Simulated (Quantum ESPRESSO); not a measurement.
# Magnetic state of MnSb from several starts

A self-consistent run ends on one state, which hangs on the start. Several orders of MnSb are started in Quantum ESPRESSO and their energies compared.

Method: PBEsol; plane waves with GBRV 1.5 PBEsol potentials, no spin-orbit coupling, in Quantum ESPRESSO 7.5.

### 1. Starting point

It takes space group P6_3/mmc (No. 194, hexagonal). The conventional cell has a = 4.140 Å, b = 4.140 Å, c = 5.790 Å, α = 90.00°, β = 90.00°, γ = 120.00°. Nearest to Mn lie 6 Sb at 2.79 Å and 2 Mn at 2.90 Å. Sb has 6 Mn at 2.79 Å nearest. Farther neighbours are not listed.

The cell comes from the Crystallography Open Database.

### 2. Run 1 (ferro ++)

The signs are those of the starting moments on the seeded atoms, the atoms that are given a moment.

pw.in

```
&CONTROL
  calculation = 'scf'
  prefix = 'pwscf'
  outdir = './tmp'
  pseudo_dir = './pseudo'
  disk_io = 'nowf'
/
&SYSTEM
  ibrav = 0
  celldm(1) = 8
  nat = 4
  ntyp = 2
  ecutwfc = 40
  ecutrho = 280
  nbnd = 43
  occupations = 'smearing'
  smearing = 'fd'
  degauss = 0.00734986
  nspin = 2
  starting_magnetization(1) = 0.2333
  starting_magnetization(2) = 0
/
&ELECTRONS
  conv_thr = 8d-09
  electron_maxstep = 150
  mixing_beta = 0.3
/
ATOMIC_SPECIES
Mn     54.9380 mn_pbesol_v1.5.uspp.F.UPF
Sb    121.7600 sb_pbesol_v1.4.uspp.F.UPF
CELL_PARAMETERS alat
   0.9779332694938    0.0000000000000    0.0000000000000
  -0.4889666347469    0.8469150545953    0.0000000000000
   0.0000000000000    0.0000000000000    1.3676892826979
ATOMIC_POSITIONS crystal
Mn      0.0000000000    0.0000000000    0.0000000000
Mn      0.0000000000    0.0000000000    0.5000000000
Sb      0.3333333333    0.6666666667    0.2500000000
Sb      0.6666666667    0.3333333333    0.7500000000
K_POINTS automatic
12 12 8 0 0 0
```

Run with:

```console
> OMP_NUM_THREADS=1 mpirun -n 4 pw.x -nk 4 -in pw.in > pw.out
```

What it wrote:

```text
Program PWSCF v.7.5 starts

     Message from routine setup:
     using ibrav=0 with symmetry is DISCOURAGED, use correct ibrav instead

     K-points division:     npool     =       4
     Subspace diagonalization in iterative solution of the eigenvalue problem:

     G-vector sticks info
     --------------------
     sticks:   dense  smooth     PW     G-vecs:    dense   smooth      PW
     Sum        1177     673    199                45863    19773    3283

     Using Slab Decomposition

     bravais-lattice index     =            0
     lattice parameter (alat)  =       8.0000  a.u.
     unit-cell volume          =     579.9713 (a.u.)^3
     number of atoms/cell      =            4
     number of atomic types    =            2
     number of electrons       =        60.00
     number of Kohn-Sham states=           43
     kinetic-energy cutoff     =      40.0000  Ry
     charge density cutoff     =     280.0000  Ry
     scf convergence threshold =      8.0E-09
     mixing beta               =       0.3000
     number of iterations used =            8  plain     mixing
     Exchange-correlation= SLA  PW   PSX  PSC
                           (   1   4  10   8   0   0   0)

     celldm(1)=   8.000000  celldm(2)=   0.000000  celldm(3)=   0.000000
     celldm(4)=   0.000000  celldm(5)=   0.000000  celldm(6)=   0.000000

     crystal axes: (cart. coord. in units of alat)
               a(1) = (   0.977933   0.000000   0.000000 )
               a(2) = (  -0.488967   0.846915   0.000000 )
               a(3) = (   0.000000   0.000000   1.367689 )

     reciprocal axes: (cart. coord. in units 2 pi/alat)
               b(1) = (  1.022565  0.590378 -0.000000 )
               b(2) = (  0.000000  1.180756  0.000000 )
               b(3) = (  0.000000 -0.000000  0.731160 )

     PseudoPot. # 1 for Mn read from file:
     mn_pbesol_v1.5.uspp.F.UPF
     Pseudo is Ultrasoft + core correction, Zval = 15.0
     Generated by new atomic code, or converted to UPF format
     Using radial grid of  859 points,  6 beta functions with:
                l(1) =   0
                l(2) =   0
                l(3) =   1
                l(4) =   1
                l(5) =   2
                l(6) =   2
     Q(r) pseudized with  8 coefficients,  rinner =    0.950   0.950   0.950
                                                       0.950   0.950

     PseudoPot. # 2 for Sb read from file:
     sb_pbesol_v1.4.uspp.F.UPF
     Pseudo is Ultrasoft + core correction, Zval = 15.0
     Generated by new atomic code, or converted to UPF format
     Using radial grid of  891 points,  6 beta functions with:
                l(1) =   0
                l(2) =   0
                l(3) =   1
                l(4) =   1
                l(5) =   2
                l(6) =   2
     Q(r) pseudized with  8 coefficients,  rinner =    1.350   1.350   1.350
                                                       1.350   1.350

     atomic species   valence    mass     pseudopotential
     Mn               15.00    54.93800     Mn( 1.00)
     Sb               15.00   121.76000     Sb( 1.00)

     Starting magnetic structure
     atomic species   magnetization
     Mn              0.233
     Sb              0.000

     24 Sym. Ops., with inversion, found (12 have fractional translation)

   Cartesian axes

     site n.     atom                  positions (alat units)
         1        Mn     tau(   1) = (   0.0000000   0.0000000   0.0000000  )
         2        Mn     tau(   2) = (   0.0000000   0.0000000   0.6838446  )
         3        Sb     tau(   3) = (  -0.0000000   0.5646100   0.3419223  )
         4        Sb     tau(   4) = (   0.4889666   0.2823050   1.0257670  )

     number of k points=    95  Fermi-Dirac smearing, width (Ry)=  0.0073
                       cart. coord. in units 2pi/alat
        k(    1) = (   0.0000000   0.0000000   0.0000000), wk =   0.0008681
        k(    2) = (   0.0000000   0.0000000   0.0913950), wk =   0.0017361
        k(    3) = (   0.0000000   0.0000000   0.1827901), wk =   0.0017361
        k(    4) = (   0.0000000   0.0000000   0.2741851), wk =   0.0017361
        k(    5) = (   0.0000000   0.0000000  -0.3655801), wk =   0.0008681
        [... 90 further k-points ...]

     Dense  grid:    45863 G-vectors     FFT dimensions: (  45,  45,  60)

     Smooth grid:    19773 G-vectors     FFT dimensions: (  32,  32,  48)

     Check: negative core charge=   -0.000030
     Generating pointlists ...
     new r_m :   0.2723 (alat units)  2.1782 (a.u.) for type    1
     new r_m :   0.2723 (alat units)  2.1782 (a.u.) for type    2

     Initial potential from superposition of free atoms

     starting charge      56.9998, renormalised to      60.0000
     Starting wfcs are   44 randomized atomic wfcs

     Self-consistent Calculation

     iteration #  1     ecut=    40.00 Ry     beta= 0.30
     Davidson diagonalization with overlap
     ethr =  1.00E-02,  avg # of iterations =  6.0

     total energy              =    -788.25216922 Ry
     estimated scf accuracy    <      11.60127008 Ry

     total magnetization       =     4.12 Bohr mag/cell
     absolute magnetization    =     4.39 Bohr mag/cell

     iteration #  2     ecut=    40.00 Ry     beta= 0.30
     Davidson diagonalization with overlap
     ethr =  1.00E-02,  avg # of iterations =  3.2

     total energy              =    -789.09274085 Ry
     estimated scf accuracy    <      17.39986005 Ry

     total magnetization       =     1.72 Bohr mag/cell
     absolute magnetization    =     2.26 Bohr mag/cell

     iteration #  3     ecut=    40.00 Ry     beta= 0.30
     Davidson diagonalization with overlap
     ethr =  1.00E-02,  avg # of iterations =  2.0

     total energy              =    -791.24228813 Ry
     estimated scf accuracy    <       0.69151852 Ry

     total magnetization       =     5.99 Bohr mag/cell
     absolute magnetization    =     6.47 Bohr mag/cell

     [... further iterations left out ...]

     iteration # 11     ecut=    40.00 Ry     beta= 0.30
     Davidson diagonalization with overlap
     ethr =  3.04E-09,  avg # of iterations =  2.4

     negative rho (up, down):  0.000E+00 7.192E-06

     total energy              =    -791.34201324 Ry
     estimated scf accuracy    <       0.00000246 Ry

     total magnetization       =     6.72 Bohr mag/cell
     absolute magnetization    =     7.57 Bohr mag/cell

     iteration # 12     ecut=    40.00 Ry     beta= 0.30
     Davidson diagonalization with overlap
     ethr =  3.04E-09,  avg # of iterations =  2.0

     negative rho (up, down):  0.000E+00 6.259E-06

     total energy              =    -791.34201366 Ry
     estimated scf accuracy    <       0.00000002 Ry

     total magnetization       =     6.72 Bohr mag/cell
     absolute magnetization    =     7.57 Bohr mag/cell

     iteration # 13     ecut=    40.00 Ry     beta= 0.30
     Davidson diagonalization with overlap
     ethr =  2.72E-11,  avg # of iterations =  3.4

     negative rho (up, down):  0.000E+00 6.802E-06

     total energy              =    -791.34201371 Ry
     estimated scf accuracy    <          9.2E-09 Ry

     total magnetization       =     6.72 Bohr mag/cell
     absolute magnetization    =     7.57 Bohr mag/cell

     iteration # 14     ecut=    40.00 Ry     beta= 0.30
     Davidson diagonalization with overlap
     ethr =  1.53E-11,  avg # of iterations =  2.0

     negative rho (up, down):  0.000E+00 6.819E-06

     Magnetic moment per site  (integrated on atomic sphere of radius R)
     atom   1 (R=0.272)  charge= 13.7110  magn=  3.4351
     atom   2 (R=0.272)  charge= 13.7110  magn=  3.4351
     atom   3 (R=0.272)  charge= 12.4749  magn= -0.1231
     atom   4 (R=0.272)  charge= 12.4749  magn= -0.1231

     End of self-consistent calculation

     Number of k-points >= 100: set verbosity='high' to print the bands.

     the Fermi energy is    12.0283 ev

!    total energy              =    -791.34201373 Ry
     estimated scf accuracy    <          3.4E-10 Ry
     smearing contrib. (-TS)   =      -0.00551760 Ry
     internal energy E=F+TS    =    -791.33649613 Ry

     The total energy is F=E-TS. E is the sum of the following terms:
     one-electron contribution =    -398.13521998 Ry
     hartree contribution      =     228.13856853 Ry
     xc contribution           =    -139.94754291 Ry
     ewald contribution        =    -481.39230177 Ry

     total magnetization       =     6.72 Bohr mag/cell
     absolute magnetization    =     7.57 Bohr mag/cell

     convergence has been achieved in  14 iterations

=------------------------------------------------------------------------------=
   JOB DONE.
=------------------------------------------------------------------------------=
```

Run time: 2.4 min. Hardware: 4 MPI ranks of Intel Xeon at 2.70GHz, shared host; peak memory 0.77 GiB; 9.5 min of CPU time.

Spin moment in the atom's sphere by atom:

```
atom  spin moment in the atom's sphere (μB)
 Mn1                                   3.44
 Mn2                                   3.44
 Sb3                                  -0.12
 Sb4                                  -0.12
```

Numbers from this step:

| Item | Value |
| --- | --- |
| smearing term TS | 0.07507 eV |
| magnetization | 6.722 μB |
| absolute magnetization | 7.573 μB |
| final state | ferromagnetic |

[end of part 1 of 2]

[Logs and program files are shortened in this print: banners, set-up blocks, solver, clock and traceback lines can be left out without a mark of their own.]

[Logs are printed without paths, hosts, clocks, repeated set-up lines and the standing remarks that a program may print on its own settings, such as how far it seeks lower states.]

[Hosts, paths, dates, database ids (printed as entryN), source tags and the programs' standing remarks are cut or masked in the printed files.]

[Where a cell is said to come from a database of computed structures, the database is the Materials Project.]
